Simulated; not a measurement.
## Collinear magnetic orders of hypothetical GdSn2Pd2

Aim: find out whether hypothetical GdSn2Pd2 carries moments, and which collinear order costs least.

Calculated with an electronic-structure code; PBE with U = 6 eV on Gd f; plane-wave spin-polarised DFT, collinear, default PAW files, relaxation of atoms and cell.

### 1. The starting structure

Symmetry: I4/mmm, No. 139, tetragonal system. Conventional cell: a = 4.366 Å, b = 4.366 Å, c = 10.426 Å, α = 90.00°, β = 90.00°, γ = 90.00°. Nearest to Gd lie 8 Sn at 3.33 Å and 8 Pd at 3.40 Å. Nearest to Sn lie 1 Sn at 2.50 Å and 4 Pd at 2.57 Å and 4 Gd at 3.33 Å. Pd has 4 Sn at 2.57 Å and 4 Pd at 3.09 Å and 4 Gd at 3.40 Å nearest. invented: GdGe2Pd2 (I4/mmm) with Sn for Ge. Farther neighbours are not listed.

### 2. A first, coarse relaxation

Cell and atoms are relaxed together, until forces and stress fall under their thresholds.

The input, input.yaml:

```yaml
crystal:
  lattice:
    - [-2.18279, 2.18279, 5.212818]
    - [2.18279, -2.18279, 5.212818]
    - [2.18279, 2.18279, -5.212818]
  atoms:
    - { symbol: Gd, position: [0.0, 0.0, 0.0], spin: 7.0 }
    - { symbol: Sn, position: [0.61991135, 0.61991135, 0.0] }
    - { symbol: Sn, position: [0.38008865, 0.38008865, 0.0] }
    - { symbol: Pd, position: [0.25, 0.75, 0.5] }
    - { symbol: Pd, position: [0.75, 0.25, 0.5] }
magnetization:
  spin_polarized: true
kpoints:
  mp_grid: { grid: [8, 8, 8] }
hamiltonian:
  xc: pbe
  hubbard: { sites: [{ species: Gd, l: f, u_eff: 6.0 }] }
scf:
  occupations: { method: fermi_dirac, width: 0.1 }
  lower_state_search: "off"
relax:
  adjacent_minimum: "off"
  f_tol: 0.05
  max_steps: 40
  cell: { stress_tol: 0.5 }
```

The run is started by

```console
$ dft run input.yaml --threads 2 --pin off --max-ram 5120MiB --backend cpu --events-out ev --progress --plain --runs-dir out
```

Planned after this: relaxing the structure; run 1 (ferro +); order 2, typed as antiferro q=(0,0,1/2) +−; order 3, typed as antiferro q=(0,1/2,0) +−; order 4, typed as antiferro q=(1/2,1/2,1/2) +−; the states side by side. Settings of the main run: cutoff 420 eV, 10×10×10 k-mesh, Fermi-Dirac occupations, smearing width 0.1 eV, search for lower states off, start orbitals atoms.

What does the calculation give for the largest site moment in that state and net moment a cell in that state?

Of the runs that finished, the antiferromagnetic state from the start «antiferro q=(0,1/2,0) +−» lies lowest, with moments up to 7.20 μB, 1.3 meV a magnetic atom below the next, another antiferromagnetic state. The two lowest states lie so close that the mesh, the functional or spin–orbit coupling could swap them. The moments on Gd change by no more than 1 % between the orders, so they keep their size.

* lowest state found: antiferromagnetic (started as antiferro q=(0,1/2,0) +−)
* largest site moment in that state: 7.20 μB
* net moment a cell in that state: 0 μB
* next state: antiferromagnetic, 1.34 meV a magnetic atom higher

These are free energies at a smearing of 0.1 eV. Over both relaxations the volume changed by +14.0 %. The shortest Gd–Gd distance went from 4.37 to 4.56 Å.

[Logs and program files are shortened in this print: banners, set-up blocks, solver, clock and traceback lines can be left out without a mark of their own.]

Wall times in the study that this comes from, which may hold more runs than are used here (PBE+U, spin-polarised, GdSn2Pd2, cutoff 420 eV), all on 2 threads of Arm Neoverse V1, shared host:

| run | atoms | k-mesh | wall time |
| --- | --- | --- | --- |
| cell relaxation | 5 | 8×8×8 | 1.8 min |
| cell relaxation | 5 | 10×10×10 | 3.5 min |
| SCF | 5 | 10×10×10 | 71 s |
| SCF | 10 | 10×10×5 | 2.6 min |
| SCF | 10 | 10×5×10 | 5.3 min |
| SCF | 10 | 5×10×10 | 2.3 min |

[Logs are printed without paths, hosts, clocks, repeated set-up lines and the standing remarks that a program may print on its own settings, such as how far it seeks lower states.]

[Hosts, paths, dates, database ids (printed as entryN), source tags and the programs' standing remarks are cut or masked in the printed files.]

[Where a cell is said to come from a database of computed structures, the database is the Materials Project.]
